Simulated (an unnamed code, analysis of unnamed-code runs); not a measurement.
# TiO2(010): segregation of V_O

Question: does neutral V_O prefer the (010) surface of TiO2 or the inside, and by how much? The same defect is put at one site in each of several layers from the top towards the middle of one slab. Model: a cell of 96 host atoms with 1 O taken out.

Program: the unnamed code. Level of theory: plane-wave PAW DFT, PBEsol; a slab with vacuum, neutral defects. Results are calculated unless marked as measured.

Most raw output is cut from this account.

## 1. Starting point

The cell holds 95 atoms: 32 Ti and 63 O. Its edges and angles: a = 9.091 Å, b = 11.039 Å, c = 22.000 Å, α = 90.0°, β = 90.0°, γ = 90.0°. It derives from TiO2 (space group Pbcn), repeated 2×2×1. Vacuum lies along c. Nearest the centre at fractional (0.371, 0.544, 0.701): Ti31 at 1.80 Å, Ti6 at 1.87 Å, O93 at 2.66 Å, O19 at 2.72 Å, O17 at 2.76 Å, O41 at 2.76 Å, O46 at 2.83 Å, O45 at 2.89 Å.

The cell's shortest repeat is 9.1 Å.

## 2. The clean slab

The slab is cut stoichiometric, symmetric and without a dipole, at the in-plane lattice of the database's bulk structure, and all its atoms relax. Miller indices refer to pymatgen's conventional standard cell, whose axes can be ordered otherwise than in the space-group symbol.

File slab/input.yaml:

```yaml
crystal:
  lattice:
    - [4.54535, 0.0, 0.0]
    - [0.0, 5.519619, 0.0]
    - [0.0, 0.0, 22.0]
  atoms:
    - { symbol: Ti, position: [0.5, 0.6729909, 0.332641] }
    - { symbol: Ti, position: [1.0, 0.8270091, 0.4442137] }
    - { symbol: Ti, position: [0.5, 0.3270091, 0.4442137] }
    - { symbol: Ti, position: [1.0, 0.1729909, 0.332641] }
    - { symbol: Ti, position: [0.5, 0.6729909, 0.5557863] }
    - { symbol: Ti, position: [1.0, 0.8270091, 0.667359] }
    - { symbol: Ti, position: [0.5, 0.3270091, 0.667359] }
    - { symbol: Ti, position: [1.0, 0.1729909, 0.5557863] }
    - { symbol: O, position: [0.7285494, 0.6182754, 0.4818469] }
    - { symbol: O, position: [0.2285494, 0.8817246, 0.2950078] }
    - { symbol: O, position: [0.7714506, 0.8817246, 0.3702743] }
    - { symbol: O, position: [0.2714506, 0.6182754, 0.4065804] }
    - { symbol: O, position: [0.7285494, 0.3817246, 0.3702743] }
    - { symbol: O, position: [0.2285494, 0.1182754, 0.4065804] }
    - { symbol: O, position: [0.7714506, 0.1182754, 0.4818469] }
    - { symbol: O, position: [0.2714506, 0.3817246, 0.2950078] }
    - { symbol: O, position: [0.7285494, 0.6182754, 0.7049922] }
    - { symbol: O, position: [0.2285494, 0.8817246, 0.5181531] }
    - { symbol: O, position: [0.7714506, 0.8817246, 0.5934196] }
    - { symbol: O, position: [0.2714506, 0.6182754, 0.6297257] }
    - { symbol: O, position: [0.7285494, 0.3817246, 0.5934196] }
    - { symbol: O, position: [0.2285494, 0.1182754, 0.6297257] }
    - { symbol: O, position: [0.7714506, 0.1182754, 0.7049922] }
    - { symbol: O, position: [0.2714506, 0.3817246, 0.5181531] }
basis:
  ecutwfc: 420
  xc_grid: 2
hamiltonian:
  xc: pbesol
  pseudopotentials: { kind: paw, paw: { folder: soft_1 }, xc_functional: pbe }
kpoints:
  mp_grid: { grid: [2, 2, 1] }
scf:
  occupations: { method: fermi_dirac, width: 0.01 }
  max_iter: 100
relax:
  f_tol: 0.01
  max_steps: 100
  random_displacement: { amplitude: 0.03, seed: 697 }
output:
  forces: true
  eigenvalues: true
```

The run is started by

```sh
$ dft run input.yaml --threads 32 --pin off --max-ram 84787MiB --backend cuda --events-out ev --progress --plain --runs-dir out --max-vram 78GiB
```

It took 3.9 s on 1 × NVIDIA GB200 with 32 threads of Arm Neoverse V2, shared host; peak memory 1.2 GiB; 16 s of CPU time.

Step by step:

```csv
step,energy less that of the first step (eV),largest force component (eV/Å)
1,0.0000,3.9087
2,-1.5807,1.9505
3,-2.2948,0.6777
4,-2.3711,0.4842
5,-2.3994,0.0763
6,-2.4037,0.0414
7,-2.4046,0.0069
8,-2.4046,0.0069
```

The atoms that moved most (Å, from the sites as typed, ahead of the random displacement, the mean shift of all atoms taken out):

```csv
atom,dx,dy,dz,length
Ti4,0.260,-0.025,0.080,0.273
Ti7,0.259,0.025,-0.080,0.272
Ti6,-0.259,0.024,-0.079,0.272
Ti1,-0.259,-0.025,0.079,0.272
O10,0.126,0.170,0.072,0.224
O23,-0.126,-0.170,-0.072,0.223
O17,0.126,-0.170,-0.072,0.223
O16,-0.126,0.170,0.072,0.223
```

Final coordinates:

```xyz
24
Lattice="4.5454 0.0000 0.0000 0.0000 5.5196 0.0000 0.0000 0.0000 22.0000" Properties=species:S:1:pos:R:3
Ti    2.0106    3.6929    7.3913
Ti    4.3737    4.6213    9.7279
Ti    2.4390    1.8615    9.7276
Ti    4.8021    0.9330    7.3916
Ti    2.1011    3.6649   12.2595
Ti    4.2832    4.5920   14.5964
Ti    2.5292    1.8327   14.5962
Ti    4.7117    0.9053   12.2600
O     3.2852    3.4228   10.5928
O     1.1622    5.0400    6.5561
O     3.5383    4.8532    8.0874
O     1.2094    3.4910    8.9944
O     3.2742    2.0933    8.0871
O     1.0577    0.7311    8.9948
O     3.5268    0.6630   10.5925
O     1.1052    2.2798    6.5561
O     3.4342    3.2457   15.4320
O     1.0124    4.8631   11.3951
O     3.4820    4.7946   12.9933
O     1.2654    3.4327   13.9004
O     3.3302    2.0350   12.9930
O     1.0017    0.6730   13.9006
O     3.3781    0.4862   15.4314
O     1.2542    2.1034   11.3949
```

With the common shift taken out, atoms move by up to 0.27 Å from the bulk-cut sites, and by up to 0.08 Å along the normal.

On a dense mesh the slab's energy differs by 3 meV an atom, so the sampling is kept; the layers are compared at one sampling, where most of this error should cancel, which was not tested.

## 3. Does the supercell reconstruct?

The clean supercell is relaxed from displaced atoms, since a reconstruction that only the larger cell allows would otherwise be counted to the defect.

File pristine.relax/input.yaml:

```yaml
crystal:
  lattice:
    - [9.0907, 0.0, 0.0]
    - [0.0, 11.039238, 0.0]
    - [0.0, 0.0, 22.0]
  atoms:
    - { symbol: Ti, position: [0.22117122, 0.33452316, 0.33596785] }
    - { symbol: Ti, position: [0.48111921, 0.4186208, 0.44217644] }
    - { symbol: Ti, position: [0.26829359, 0.1686229, 0.44216313] }
    - { symbol: Ti, position: [0.52824366, 0.08451955, 0.33598005] }
[... 86 atom lines left out ...]
    - { symbol: O, position: [0.88302706, 0.93432375, 0.59060251] }
    - { symbol: O, position: [0.63920035, 0.81095395, 0.63183501] }
    - { symbol: O, position: [0.86633315, 0.68434452, 0.5905914] }
    - { symbol: O, position: [0.61018806, 0.5609661, 0.6318433] }
    - { symbol: O, position: [0.8716049, 0.54404173, 0.70142753] }
    - { symbol: O, position: [0.63796814, 0.69054084, 0.51795209] }
basis:
  ecutwfc: 420
  xc_grid: 2
hamiltonian:
  xc: pbesol
  pseudopotentials: { kind: paw, paw: { folder: soft_1 }, xc_functional: pbe }
kpoints:
  mp_grid: { grid: [1, 1, 1] }
scf:
  occupations: { method: fermi_dirac, width: 0.01 }
  max_iter: 80
output:
  forces: true
relax:
  f_tol: 0.015
  max_steps: 80
  random_displacement: { amplitude: 0.05, seed: 706 }
```

Wall time 4.9 s (1 × NVIDIA GB200 with 32 threads); peak memory 1.4 GiB.

Atoms end at most 0.01 Å from the small cell's positions, so the small cell's structure is at least a local minimum.

## 4. The defect, layer by layer

Each layer's defect is relaxed from random displacements, at more than one total moment, because the electrons or holes left behind may pair or not. Layer 1 is shown in full.

File layer1_M0.relax/input.yaml:

```yaml
crystal:
  lattice:
    - [9.0907, 0.0, 0.0]
    - [0.0, 11.039238, 0.0]
    - [0.0, 0.0, 22.0]
  atoms:
    - { symbol: Ti, position: [0.22115196, 0.33438044, 0.33596259] }
    - { symbol: Ti, position: [0.48101953, 0.41867585, 0.44219163] }
[... 2 atom lines left out ...]
    - { symbol: Ti, position: [0.23102156, 0.33190135, 0.55726373] }
    - { symbol: Ti, position: [0.47104164, 0.41627447, 0.66348523] }
    - { symbol: Ti, position: [0.27834535, 0.16620063, 0.66346689] }
[... 1 atom line left out ...]
    - { symbol: O, position: [0.36141858, 0.31000157, 0.48150906] }
[... 7 atom lines left out ...]
    - { symbol: O, position: [0.37815819, 0.29388783, 0.7014365] }
    - { symbol: O, position: [0.11141423, 0.44053799, 0.5179229] }
    - { symbol: O, position: [0.38303269, 0.43428643, 0.59061257] }
    - { symbol: O, position: [0.13934013, 0.31079472, 0.63186785] }
    - { symbol: O, position: [0.36640871, 0.18427587, 0.5906188] }
    - { symbol: O, position: [0.11009567, 0.06077449, 0.63187267] }
    - { symbol: O, position: [0.37136713, 0.04392304, 0.70145768] }
    - { symbol: O, position: [0.13797725, 0.19053321, 0.51797525] }
[... 2 atom lines left out ...]
    - { symbol: Ti, position: [0.26832932, 0.66865224, 0.44217879] }
[... 1 atom line left out ...]
    - { symbol: Ti, position: [0.23103178, 0.831906, 0.55725926] }
    - { symbol: Ti, position: [0.4711304, 0.91618731, 0.66347588] }
    - { symbol: Ti, position: [0.27826086, 0.66624891, 0.66345822] }
    - { symbol: Ti, position: [0.51839784, 0.58187495, 0.5572865] }
    - { symbol: O, position: [0.36142146, 0.81003625, 0.48148965] }
[... 5 atom lines left out ...]
    - { symbol: O, position: [0.38793548, 0.56001303, 0.48149629] }
[... 1 atom line left out ...]
    - { symbol: O, position: [0.37815418, 0.79386804, 0.7014522] }
[... 1 atom line left out ...]
    - { symbol: O, position: [0.38308449, 0.93423647, 0.59060813] }
    - { symbol: O, position: [0.13930717, 0.8107515, 0.631867] }
    - { symbol: O, position: [0.36637624, 0.68426034, 0.59060418] }
    - { symbol: O, position: [0.11010827, 0.560777, 0.63179778] }
    - { symbol: O, position: [0.1380043, 0.69053951, 0.51796644] }
[... 4 atom lines left out ...]
    - { symbol: Ti, position: [0.73108224, 0.33187591, 0.55728641] }
    - { symbol: Ti, position: [0.971126, 0.41616498, 0.66347735] }
    - { symbol: Ti, position: [0.7782849, 0.16624505, 0.663482] }
[... 9 atom lines left out ...]
    - { symbol: O, position: [0.8782029, 0.29388292, 0.7014898] }
    - { symbol: O, position: [0.61142569, 0.44052973, 0.51798355] }
    - { symbol: O, position: [0.8830911, 0.43422422, 0.59058683] }
    - { symbol: O, position: [0.63934689, 0.31080498, 0.63187912] }
[... 1 atom line left out ...]
    - { symbol: O, position: [0.61013986, 0.06075591, 0.63184229] }
[... 1 atom line left out ...]
    - { symbol: O, position: [0.63804375, 0.19055965, 0.51796775] }
[... 4 atom lines left out ...]
    - { symbol: Ti, position: [0.73099626, 0.83186513, 0.55725433] }
    - { symbol: Ti, position: [0.97110878, 0.91621285, 0.66346617] }
    - { symbol: Ti, position: [0.77837105, 0.66618554, 0.6634705] }
    - { symbol: Ti, position: [1.01832368, 0.58184063, 0.55724306] }
[... 8 atom lines left out ...]
    - { symbol: O, position: [0.87811708, 0.79391026, 0.70144973] }
[... 2 atom lines left out ...]
    - { symbol: O, position: [0.63930677, 0.8107909, 0.6318521] }
    - { symbol: O, position: [0.86635303, 0.68427075, 0.59060625] }
    - { symbol: O, position: [0.61005153, 0.56082482, 0.63190735] }
    - { symbol: O, position: [0.87144379, 0.54389348, 0.70143918] }
    - { symbol: O, position: [0.6379168, 0.69055191, 0.51794914] }
basis:
  ecutwfc: 420
  xc_grid: 2
hamiltonian:
  xc: pbesol
  pseudopotentials: { kind: paw, paw: { folder: soft_1 }, xc_functional: pbe }
kpoints:
  mp_grid: { grid: [1, 1, 1] }
scf:
  occupations: { method: fermi_dirac, width: 0.01 }
  max_iter: 100
output:
  forces: true
relax:
  f_tol: 0.03
  max_steps: 90
  random_displacement: { amplitude: 0.05, seed: 698 }
```

It took 14 s on 1 × NVIDIA GB200 with 32 threads; peak memory 1.5 GiB.

The steps of the relaxation:

```csv
step,energy less that of the first step (eV),largest force component (eV/Å)
1,0.0000,2.2099
2,-1.5739,1.2160
3,-2.4942,0.8286
4,-2.7443,1.2312
5,-2.8357,0.8420
6,-3.0283,0.3145
7,-2.6071,0.5792
8,-3.0473,0.3779
9,-3.1235,0.2269
10,-3.0707,0.4983
11,-3.1605,0.1042
12,-3.1648,0.1110
13,-3.1492,0.1190
14,-3.1685,0.0260
```

Relaxation steps 7, 10, 13 were tried and not accepted.

The atoms that moved most (Å, from the sites as typed, ahead of the random displacement, the mean shift of all atoms taken out):

```csv
atom,dx,dy,dz,length
Ti31,-0.323,0.347,-0.175,0.506
Ti6,0.249,-0.227,-0.233,0.410
O93,-0.188,-0.073,0.263,0.332
O44,-0.107,0.203,0.122,0.260
Ti52,0.127,-0.020,-0.169,0.213
O67,0.047,-0.148,-0.090,0.180
O17,0.031,0.172,0.022,0.176
Ti77,-0.132,0.009,0.072,0.150
```

The atoms nearest to the centre after the run:

```csv
atom,distance (Å)
Ti6,2.272
Ti31,2.298
O93,2.364
O17,2.584
O41,2.690
O19,2.734
O46,2.777
O45,2.923
```

All relaxations:

```csv
layer,depth (Å),moment (μB),outcome,structures computed,largest displacement from the input (Å),time
1,0.00,0,converged,14,0.51,14 s
1,0.00,2,converged,14,0.48,18 s
2,1.53,0,converged,28,0.53,31 s
2,1.53,2,converged,16,0.51,28 s
3,2.44,0,converged,10,0.13,9.3 s
3,2.44,2,converged,10,0.36,13 s
4,4.04,0,converged,30,0.46,29 s
4,4.04,2,converged,12,0.40,17 s
```

The relaxation ends 33 meV an atom lower than the displaced start, with a largest force component of 0.026 eV/Å.

## 5. Energies and states

Single points on the relaxed structures give the energies, all at one sampling, and show where the defect's states lie.

File layer1_M2.point.pbesol/input.yaml:

```yaml
crystal:
  lattice:
    - [9.0907, 0.0, 0.0]
    - [0.0, 11.039238, 0.0]
    - [0.0, 0.0, 22.0]
  atoms:
    - { symbol: Ti, position: [0.22192728, 0.33343274, 0.33533981] }
    - { symbol: Ti, position: [0.48317813, 0.41995123, 0.4421821] }
[... 3 atom lines left out ...]
    - { symbol: Ti, position: [0.49840362, 0.39565252, 0.65285224] }
[... 10 atom lines left out ...]
    - { symbol: O, position: [0.38107233, 0.30891181, 0.70233066] }
[... 13 atom lines left out ...]
    - { symbol: Ti, position: [0.24511708, 0.69581407, 0.65521535] }
[... 9 atom lines left out ...]
    - { symbol: O, position: [0.38056311, 0.78598401, 0.70086223] }
[... 4 atom lines left out ...]
    - { symbol: O, position: [0.11551928, 0.56154546, 0.63947595] }
[... 46 atom lines left out ...]
    - { symbol: O, position: [0.58632085, 0.55528854, 0.64302938] }
[... 1 atom line left out ...]
    - { symbol: O, position: [0.63755433, 0.68834409, 0.51931676] }
basis:
  ecutwfc: 420
  xc_grid: 2
hamiltonian:
  xc: pbesol
  pseudopotentials: { kind: paw, paw: { folder: soft_1 }, xc_functional: pbe }
kpoints:
  mp_grid: { grid: [1, 1, 1] }
magnetization:
  spin_polarized: true
  initial_magnetization: 2
  spin_locking: { lock_magnetization: hard }
scf:
  occupations: { method: fermi_dirac, width: 0.01 }
  max_iter: 80
output:
  forces: true
  eigenvalues: true
  eigenstates: { localisation: true }
  populations: true
checkpoint:
  write: "../layer1_M2.point.pbesol.run"
  compress: false
  write_wavefunctions: false
  write_every: 100000
```

It took 4.2 s on 1 × NVIDIA GB200 with 32 threads; peak memory 1.7 GiB; 25 s of CPU time.

From eigenstates.tsv, first k-point; energies on the run's zero. The participation number counts the atoms that a state is spread over, of 95; bands count from 0.

```csv
spin,band,energy (eV),occupation,participation,largest share on,share
down,374,-0.168,1.00,24.6,O37,0.13
down,375,-0.137,1.00,31.8,O22,0.07
down,376,-0.072,1.00,21.5,O82,0.11
down,377,-0.030,1.00,15.6,O16,0.10
down,378,0.017,1.00,19.1,O94,0.10
down,379,0.184,1.00,28.5,O87,0.06
down,380,2.797,0.00,24.5,Ti49,0.13
down,381,2.806,0.00,24.9,Ti32,0.13
down,382,2.840,0.00,28.5,Ti49,0.09
down,383,2.851,0.00,24.5,Ti76,0.09
down,384,2.866,0.00,26.7,Ti26,0.10
up,376,-0.073,1.00,21.5,O82,0.11
up,377,-0.031,1.00,15.6,O16,0.10
up,378,0.016,1.00,19.5,O94,0.10
up,379,0.184,1.00,28.6,O87,0.06
up,380,2.405,1.00,6.5,Ti29,0.28
up,381,2.624,1.00,13.8,Ti79,0.20
up,382,2.775,0.00,14.6,Ti32,0.17
up,383,2.778,0.00,25.6,Ti49,0.10
up,384,2.816,0.00,25.4,Ti76,0.11
up,385,2.842,0.00,28.0,Ti74,0.08
up,386,2.848,0.00,34.6,Ti52,0.07
```

Under PBEsol, periodic cell with vacuum at the zone centre alone, the highest filled state is spin up, spread over 14 of 95 atoms, and the lowest empty one, 0.15 eV above it, is spin up, spread over 15 of 95 atoms.

The largest moments in the atoms' spheres: Ti29 0.28, Ti31 0.26, Ti79 0.21, Ti32 0.08, Ti53 0.07, Ti27 0.06 μB.

Against the clean slab and O (O2 molecule):

```csv
layer,depth (Å),total moment (μB),formation energy (eV),against the deepest layer (eV)
1,0.00,0,4.43,-1.07
1,0.00,2,4.42,-1.08
2,1.53,0,4.60,-0.90
2,1.53,2,4.53,-0.97
3,2.44,0,5.34,-0.16
3,2.44,2,5.54,0.04
4,4.04,0,5.52,0.01
4,4.04,2,5.50,0.00
```

## 6. What came out

| Quantity | Value |
| --- | --- |
| highest less deepest of the layers obtained (PBEsol) | -1.08 eV |
| layer of the lowest energy (PBEsol) | 1 |

What this shows: Under PBEsol V_O is 1.08 eV lower in layer 1 than in layer 4, 4.0 Å down, so it segregates to the surface. At 600 K the Boltzmann factor between the best layer and the deepest is about 10^9 a site, entropy of vibration left out. The two deepest layers differ by 0.16 eV, so it has not levelled off: the slab is too thin, or the sites are unlike. The lowest spin state changes with depth: 2 μB in layer 1, 2 μB in layer 2, 0 μB in layer 3 and 2 μB in layer 4. The clean slab's gap at this sampling is 2.62 eV. Limits: neutral states alone; one site a layer, which need not be the same crystallographic site in every layer, at most four layers; one defect on one side of the slab, 9.1 Å from its images and with no dipole correction; the deepest layer of so thin a slab is not yet bulk, and the thickness was not varied; the in-plane lattice is the database's, not relaxed here; no adsorbates, no temperature.

[Logs are printed without paths, hosts, clocks, repeated set-up lines and the standing remarks that a program may print on its own settings, such as how far it seeks lower states.]

[Hosts, paths, dates, database ids (printed as entryN), source tags and the programs' standing remarks are cut or masked in the printed files.]

[Maps of the electrostatic potential energy from the unnamed code leave out the sawtooth potential of an applied field or a dipole correction, so their vacuum need not be flat.]
